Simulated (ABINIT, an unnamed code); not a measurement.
# Quasiparticle gap of CaS (Oldhamite) in ABINIT, part 3 of 3

Wanted: ground state, empty states, screening and self-energy for CaS (Oldhamite).

ABINIT 10.8.3.22 (patched build); LDA and many-body steps on it, plane waves. Known limits of the many-body steps: not at the basis limit; coarse k mesh.

So far. Step 4 (Empty states on the mesh, 4×4×4 mesh, 43 bands): On this mesh the gap is 2.141 eV. Step 5 (Screening, 4×4×4 mesh, 39 bands, screening to 98 eV): Local fields lower ε∞ by 14 %. On a Γ-centred mesh this coarse the value itself is usually too large, while a short band sum pulls it down.

The database entry behind the starting cell differs from later determinations by our own check (0.1 to 0.3 % short, probably kX units), so it need not match the best structure at ambient conditions.

## Step 6: Self-energy, 4×4×4 mesh, 39 bands, screening to 98 eV

The self-energy is evaluated for the states that the input lists, and the levels follow from it, in one-shot runs by the linearised quasiparticle equation.

This step: G0W0 on LDA, plane waves, norm-conserving pseudopotentials.

The input, run.abi:

```
acell 3*1.0 Angstrom
rprim 
  -0.000000000000 2.843000000000 2.843000000000
  2.843000000000 -0.000000000000 2.843000000000
  2.843000000000 2.843000000000 -0.000000000000
ntypat 2
znucl 20 16
natom 2
typat 1 2
xred 
  0.000000000000 0.000000000000 0.000000000000
  0.500000000000 0.500000000000 0.500000000000
pp_dirpath "pseudos"
pseudos "Ca.upf, S.upf"
ecut 30
ngkpt 4 4 4
nshiftk 1
shiftk 0 0 0
kptopt 1
chksymbreak 0
istwfk *1
occopt 1
irdwfk 1
optdriver 4
nband 39
gwcalctyp 0
ecutsigx 30
symsigma 1
nkptgw 2
kptgw 
  0.0000000000 0.0000000000 0.0000000000
  0.5000000000 0.5000000000 0.0000000000
bdgw 
  6 12
  7 10
ecuteps 3.6
irdscr 1
ppmodel 1
indata_prefix "in"
outdata_prefix "out"
tmpdata_prefix "tmp"
```

On the command line:

```
$ abinit run.abi > log
```

Numbers of over 12 decimals in the logs are rounded to 6 here.

Output:

```text
.Version 10.8.3.22 of ABINIT. v10.8.2 released Aug 2026.

 Symmetries : space group Fm -3 m (#225); Bravais cF (face-center cubic)
[... echo of the input left out ...]
== DATASET  1 ==================================================================
-   mpi_nproc: 1, omp_nthreads: -1 (-1 if OMP is not activated)

--- !DatasetInfo
iteration_state: {dtset: 1, }
dimensions: {natom: 2, nkpt: 8, mband: 39, nsppol: 1, nspinor: 1, nspden: 1, mpw: 2468, }
cutoff_energies: {ecut:  30.0, pawecutdg:  -1.0, }
electrons: {nelect:   1.60000000E+01, charge:   0.00000000E+00, occopt:   1.00000000E+00, tsmear:   1.00000000E-02, }

 SIGMA: Calculation of the GW corrections

 Based on a program developped by R.W. Godby, V. Olevano, G. Onida, and L. Reining.
 Incorporated in ABINIT by V. Olevano, G.-M. Rignanese, and M. Torrent.
.Using double precision arithmetic ; gwpc =  8

[... cell and pseudopotentials left out ...]
--------------------------------------------------------------------------------

 ==== K-mesh for the wavefunctions ====
 Number of points in the irreducible wedge :     8
[... list of points left out ...]
 Together with 48 symmetry operations and time-reversal symmetry
 yields    64 points in the full Brillouin Zone.

 ==== Q-mesh for screening function ====
 Number of points in the irreducible wedge :     8
[... list of points left out ...]
 Together with 48 symmetry operations and time-reversal symmetry
 yields    64 points in the full Brillouin Zone.

 vcoul_init : cutoff-mode = AUXILIARY_FUNCTION
 q-points for optical limit:   1
     1)      0.000010    0.000020    0.000030
 setmesh: FFT mesh size selected  =    40x   40x   40
          total number of points  =        64000

 Number of electrons calculated from density =   16.0000; Expected =   16.0000
 average of density, n =  0.051590
 r_s =    1.6664
 omega_plasma =   21.9097 [eV]

 === KS Band Gaps ===
  >>>> For spin  1
   Minimum direct gap =   2.9650 [eV], located at k-point      :   0.5000  0.5000  0.0000
   Fundamental gap    =   2.1409 [eV], Top of valence bands at :   0.0000  0.0000  0.0000
                                       Bottom of conduction at :   0.5000  0.5000  0.0000
 SIGMA fundamental parameters:
 PLASMON POLE MODEL  1
 number of plane-waves for SigmaX                 2421
 number of plane-waves for SigmaC and W            113
 number of plane-waves for wavefunctions          2421
 number of bands                                    39
 number of independent spin polarizations            1
 number of spinorial components                      1
 number of k-points in IBZ                           8
 number of q-points in IBZ                           8
 number of symmetry operations                      48
 number of k-points in BZ                           64
 number of q-points in BZ                           64
 number of frequencies for dSigma/dE                 9
 frequency step for dSigma/dE [eV]                0.25
 number of omega for Sigma on real axis              0
 max omega for Sigma on real axis  [eV]           0.00
 zcut for avoiding poles [eV]                     0.10

 EPSILON^-1 parameters (SCR file):
 dimension of the eps^-1 matrix on file            113
 dimension of the eps^-1 matrix used               113
 number of plane-waves for wavefunctions          2421
 number of bands                                    39
 number of q-points in IBZ                           8
 number of frequencies                               2
 number of real frequencies                          1
 number of imag frequencies                          1

 matrix elements of self-energy operator (all in [eV])

 Perturbative Calculation

--- !SelfEnergy_ee
iteration_state: {dtset: 1, }
kpoint     : [   0.000,    0.000,    0.000, ]
spin       : 1
KS_gap     :    3.902
QP_gap     :    5.449
Delta_QP_KS:    1.547
data: !SigmaeeData |
     Band     E0 <VxcDFT>   SigX SigC(E0)      Z dSigC/dE  Sig(E)    E-E0       E
        6   4.004 -13.024 -16.098   2.291   0.785  -0.273 -13.639  -0.615   3.388
        7   4.004 -13.024 -16.098   2.291   0.785  -0.273 -13.639  -0.615   3.388
        8   4.004 -13.024 -16.098   2.291   0.785  -0.273 -13.639  -0.615   3.388
        9   7.906  -9.868  -5.092  -3.636   0.817  -0.224  -8.937   0.932   8.838
       10   7.968 -12.379  -6.169  -3.876   0.811  -0.233 -10.486   1.893   9.861
       11   7.968 -12.379  -6.169  -3.876   0.811  -0.233 -10.486   1.893   9.861
       12   7.968 -12.379  -6.169  -3.876   0.811  -0.233 -10.486   1.893   9.861

--- !SelfEnergy_ee
iteration_state: {dtset: 1, }
kpoint     : [   0.500,    0.500,    0.000, ]
spin       : 1
KS_gap     :    2.965
QP_gap     :    5.050
Delta_QP_KS:    2.085
data: !SigmaeeData |
     Band     E0 <VxcDFT>   SigX SigC(E0)      Z dSigC/dE  Sig(E)    E-E0       E
        7   3.180 -12.597 -15.985   2.488   0.783  -0.277 -13.302  -0.704   2.475
        8   3.180 -12.597 -15.985   2.488   0.783  -0.277 -13.302  -0.704   2.475
        9   6.144 -10.499  -5.428  -3.386   0.820  -0.220  -9.118   1.381   7.525
       10   9.468 -15.088  -8.111  -3.950   0.805  -0.242 -12.651   2.437  11.905

== END DATASET(S) ==============================================================
================================================================================

 -outvars: echo values of variables after computation  --------
           etotal      0.0000000000E+00
            nband          39
             nkpt           8
          spgroup         225
 [... the other variables as echoed above ...]

 Calculation completed.
```

Numbers from this step:

* G0W0 gap on the points computed: 4.137 eV
* starting gap on the mesh: 2.141 eV
* k of the valence top: 0, 0, 0
* k of the conduction bottom: 0.5, 0.5, 0
* Z at the valence top: 0.785
* Z at the conduction bottom: 0.82
* least direct G0W0 gap on the computed points: 5.050 eV

The gap on the mesh goes from 2.14 eV to 4.14 eV, a correction of +2.00 eV.

Limits: finite bands, cutoff and mesh; coarse k mesh. v1 is the top filled band, c1 the lowest empty one. Levels before and after the correction, in eV, zero at the valence-band top of each column:

```
           conduction bottom  valence top
Kohn-Sham               2.14         0.00
     G0W0               4.14         0.00
```

```
                       level  energy (eV)
Kohn-Sham            Γ v3-v1        0.000
Kohn-Sham               Γ c1        3.902
Kohn-Sham            Γ c2-c4        3.964
Kohn-Sham  (0.5 0.5 0) v2-v1       -0.824
Kohn-Sham     (0.5 0.5 0) c1        2.141
Kohn-Sham     (0.5 0.5 0) c2        5.464
     G0W0            Γ v3-v1        0.000
     G0W0               Γ c1        5.450
     G0W0            Γ c2-c4        6.473
     G0W0  (0.5 0.5 0) v2-v1       -0.913
     G0W0     (0.5 0.5 0) c1        4.137
     G0W0     (0.5 0.5 0) c2        8.517
```

## Step 8: Summary of results

- LDA gap: 2.14 eV, indirect
- G0W0 gap on the mesh: 4.14 eV
- GW settings: 4×4×4 mesh, 39 bands, screening to 98 eV, Godby-Needs plasmon pole
- known limits: not at the basis limit; coarse k mesh

**Reading.** G0W0 moves the gap on the mesh from 2.14 eV to 4.14 eV (+2.00 eV), with Z of 0.79 and 0.82 at the edges. Local fields lower the RPA ε∞ on this mesh from 6.32 to 5.41; a Γ-centred mesh this coarse tends to raise both, most where the direct gap is narrow, while a short band sum lowers them. Only 2 of the mesh's irreducible points were corrected, so a valley elsewhere could overtake. The dearest step here is «bands along the symmetry lines». Bands and cutoff are finite, so the gap is not at the basis limit. The miss can reach some tenths of an eV and take either sign; the mesh is an error of its own. In the G0W0 run levels were corrected at 2 k points alone, so a gap called «on the mesh» is the least over those, and an edge elsewhere would be missed. The 4×4×4 mesh is coarse for this cell, which bears on the long-range parts of exchange and screening.

[Paths, hosts, dates, memory and timing lines, banners, echoed tables and standing remarks are left out of the program output.]

[Logs are printed without paths, hosts, clocks, repeated set-up lines and the standing remarks that a program may print on its own settings, such as how far it seeks lower states.]

[Runs of the session that timed out or met a known fault of the program may be left out.]

[Hosts, paths, dates, database ids (printed as entryN), source tags and the programs' standing remarks are cut or masked in the printed files.]

[G0W0 gaps are taken among the corrected bands and points alone; a level outside them can change the order at an edge.]

[Where the unnamed code stands beside ABINIT at settings called matched, ABINIT's density can come from a denser mesh and the files from another edition; pairs whose starting gaps differed by over 0.03 eV were left out, so agreement reads better than it is.]
